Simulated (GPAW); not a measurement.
# Energy-loss spectra of GaN at finite momentum

What would EELS show for GaN at finite q? The cell comes from an older database entry, whose edges can differ from later determinations, mostly by under a per cent.

Program: GPAW 26.7.0. Level of theory: DFT, PBE, plane-wave PAW (GPAW data sets), scalar-relativistic, RPA, finite momentum transfer. Results are calculated unless marked as measured.

Report form: the programs' logs are mostly left out.

The database entry behind the starting cell differs from later determinations by our own check (about 0.3 % short, ideal inner coordinate), so it need not match the best structure at ambient conditions.

## (1) The structure

The structure is hexagonal, space group P6_3mc (No. 186). The conventional cell has a = 3.180 Å, b = 3.180 Å, c = 5.166 Å, α = 90.00°, β = 90.00°, γ = 120.00°. Nearest to Ga lie 4 N at 1.94 to 1.95 Å. Nearest to N lie 4 Ga at 1.94 to 1.95 Å. Farther neighbours and most contacts between anions are not listed.

## (2) Ground state

The self-consistent density comes first; it also tells whether there is a gap, which decides the occupations and the need for a Drude term.

This step: DFT, PBE, plane-wave PAW (GPAW data sets), scalar-relativistic, ground state (GPAW 26.7.0).

Input file gs.py:

```python
from ase import Atoms
from ase.dft.bandgap import bandgap
from gpaw import GPAW, PW, FermiDirac

atoms = Atoms(['Ga', 'Ga', 'N', 'N'],
              cell=[[3.179999999980, 0.000000000000, 0.000000000000],
                    [-1.589999999990, 2.753960784017, 0.000000000000],
                    [0.000000000000, 0.000000000000, 5.166000000000]],
              scaled_positions=[[0.666666666667, 0.333333333333, 0.500000000000],
                                [0.333333333333, 0.666666666667, 0.000000000000],
                                [0.666666666667, 0.333333333333, 0.875000000000],
                                [0.333333333333, 0.666666666667, 0.375000000000]],
              pbc=[True, True, True])
atoms.calc = GPAW(mode=PW(500), xc='PBE', kpts={'size': (8, 8, 5), 'gamma': True},
                  occupations=FermiDirac(0.05), maxiter=150, txt='gs.txt')
print('energy (eV)', atoms.get_potential_energy())
print('Fermi level (eV)', atoms.calc.get_fermi_level())
print('valence electrons', atoms.calc.get_number_of_electrons())
print('gap (eV)', bandgap(atoms.calc, output=None)[0])
print('direct gap (eV)', bandgap(atoms.calc, direct=True, output=None)[0])
atoms.calc.write('gs.gpw')
```

On the command line:

```
> OMP_NUM_THREADS=1 python gs.py
```

It took 11 s on 1 thread of Arm Neoverse V2, shared host; peak memory 0.15 GiB.

This step gave:

```
energy                 : -22.96 eV
Fermi energy           : 7.586 eV
gap on the k-mesh      : 1.943 eV
direct gap on the mesh : 1.943 eV
electrons              : 16
```

There is a gap, 1.94 eV on this mesh (points off the mesh can give less).

## (3) Bands for the response

At the fixed density, many empty bands are solved on the mesh of the response, since the spectrum sums over them.

This step: DFT, PBE, plane-wave PAW (GPAW data sets), scalar-relativistic, bands at fixed density (GPAW 26.7.0).

Input file nscf.py:

```python
from ase.dft.bandgap import bandgap
from gpaw import GPAW, FermiDirac

calc = GPAW('gs.gpw').fixed_density(kpts={'size': (11, 11, 6), 'gamma': True}, nbands=38, convergence={'bands': 32},
                                    occupations=FermiDirac(0.001), txt='nscf.txt')
print('gap (eV)', bandgap(calc, output=None)[0])
print('direct gap (eV)', bandgap(calc, direct=True, output=None)[0])
print('top band over the Fermi level (eV)', min(calc.get_eigenvalues(kpt=k)[31] for k in range(len(calc.get_ibz_k_points()))) - calc.get_fermi_level())
calc.write('full.gpw', mode='all')
```

On the command line:

```
> OMP_NUM_THREADS=1 python nscf.py
```

Elapsed: 58 s, on 1 thread; peak memory 0.22 GiB.

## (4) Loss at finite momentum

At finite momentum transfer the loss function −Im 1/ε shows plasmons and single-particle transitions.

This step: DFT, PBE, plane-wave PAW (GPAW data sets), scalar-relativistic, RPA, finite momentum transfer (GPAW 26.7.0).

Input file eels.py:

```python
import numpy as np
from gpaw.response.df import DielectricFunction

df = DielectricFunction('full.gpw', frequencies={'type': 'nonlinear', 'domega0': 0.03, 'omega2': 8},
                        ecut=60,
                        eta=0.15,
                        nbands=32,
                        txt='df.txt')
for i, q_c in enumerate([[0.0909090909, 0.0000000000, 0.0000000000], [0.2727272727, 0.0000000000, 0.0000000000], [0.5454545455, 0.0000000000, 0.0000000000]]):
    df.get_eels_spectrum(xc='RPA', q_c=np.array(q_c), filename=f'eels_{i}.csv')
```

On the command line:

```
> OMP_NUM_THREADS=1 python eels.py
```

The job ended after 42 s (1 thread; peak memory 0.25 GiB).

This step gave:

- centre of weight of the strongest loss peak in the window: 21.68 eV

The momentum lies along (0.87, 0.50, 0.00); shown as far as the bands summed reach, 27 eV. The loss function −Im 1/ε(q,E) by energy loss; read off at these points:

| energy loss (eV) | q = 0.21 Å⁻¹ | q = 0.62 Å⁻¹ | q = 1.24 Å⁻¹ |
| --- | --- | --- | --- |
| 0.0 | 0 | 0 | 0 |
| 1.0 | 0.00128 | 7.9e-4 | 5.0e-4 |
| 2.0 | 0.00398 | 0.00174 | 0.00105 |
| 3.0 | 0.0291 | 0.00373 | 0.00175 |
| 4.0 | 0.0357 | 0.0136 | 0.00344 |
| 5.0 | 0.0386 | 0.0283 | 0.00874 |
| 6.0 | 0.0728 | 0.0519 | 0.0280 |
| 7.0 | 0.102 | 0.0898 | 0.0563 |
| 8.0 | 0.132 | 0.127 | 0.0758 |
| 9.0 | 0.194 | 0.142 | 0.104 |
| 10.0 | 0.202 | 0.169 | 0.124 |
| 11.0 | 0.218 | 0.195 | 0.168 |
| 12.0 | 0.205 | 0.202 | 0.220 |
| 13.0 | 0.226 | 0.266 | 0.271 |
| 14.0 | 0.329 | 0.332 | 0.299 |
| 15.0 | 0.396 | 0.444 | 0.460 |
| 16.0 | 0.473 | 0.603 | 0.529 |
| 17.0 | 0.635 | 0.636 | 0.523 |
| 18.0 | 0.971 | 0.951 | 0.563 |
| 19.0 | 1.56 | 1.29 | 0.579 |
| 20.0 | 2.03 | 1.38 | 0.589 |
| 21.0 | 2.61 | 1.56 | 0.706 |
| 22.0 | 2.94 | 1.93 | 0.846 |
| 22.2 | 2.93 | 1.98 | 0.873 |
| 23.0 | 2.41 | 2.05 | 0.830 |
| 23.3 | 2.23 | 2.10 | 0.826 |
| 24.0 | 1.59 | 1.67 | 0.780 |
| 25.0 | 1.12 | 1.29 | 0.795 |
| 26.0 | 1.15 | 1.24 | 0.993 |
| 27.0 | 1.10 | 1.32 | 1.18 |

The loss function −Im 1/ε(q,E) (q = 0.21 Å⁻¹) has its highest peak at 22.2 eV.

## (5) Outcome

| Item | Value |
| --- | --- |
| centre of weight of the strongest loss peak in the window (loss at finite momentum, q = 0.21 per Å) | 21.7 eV |

In words: At q = 0.21 Å⁻¹ the loss function has distinct maxima near 22.1 eV. Heights and fine structure depend on the k-mesh and the broadening typed. The window ends at 27 eV, and stronger loss can lie above it. Excitons are missing, and the PBE gap sets the onset of loss too low as a rule. Besides steps told in other documents, this task had 1 run with a known fault of program or setting; those not told in a step above aren't shown.

[Machine, clock and banner lines and Python warnings are left out of the logs.]

[Logs are printed without paths, hosts, clocks, repeated set-up lines and the standing remarks that a program may print on its own settings, such as how far it seeks lower states.]

[Hosts, paths, dates, database ids (printed as entryN), source tags and the programs' standing remarks are cut or masked in the printed files.]
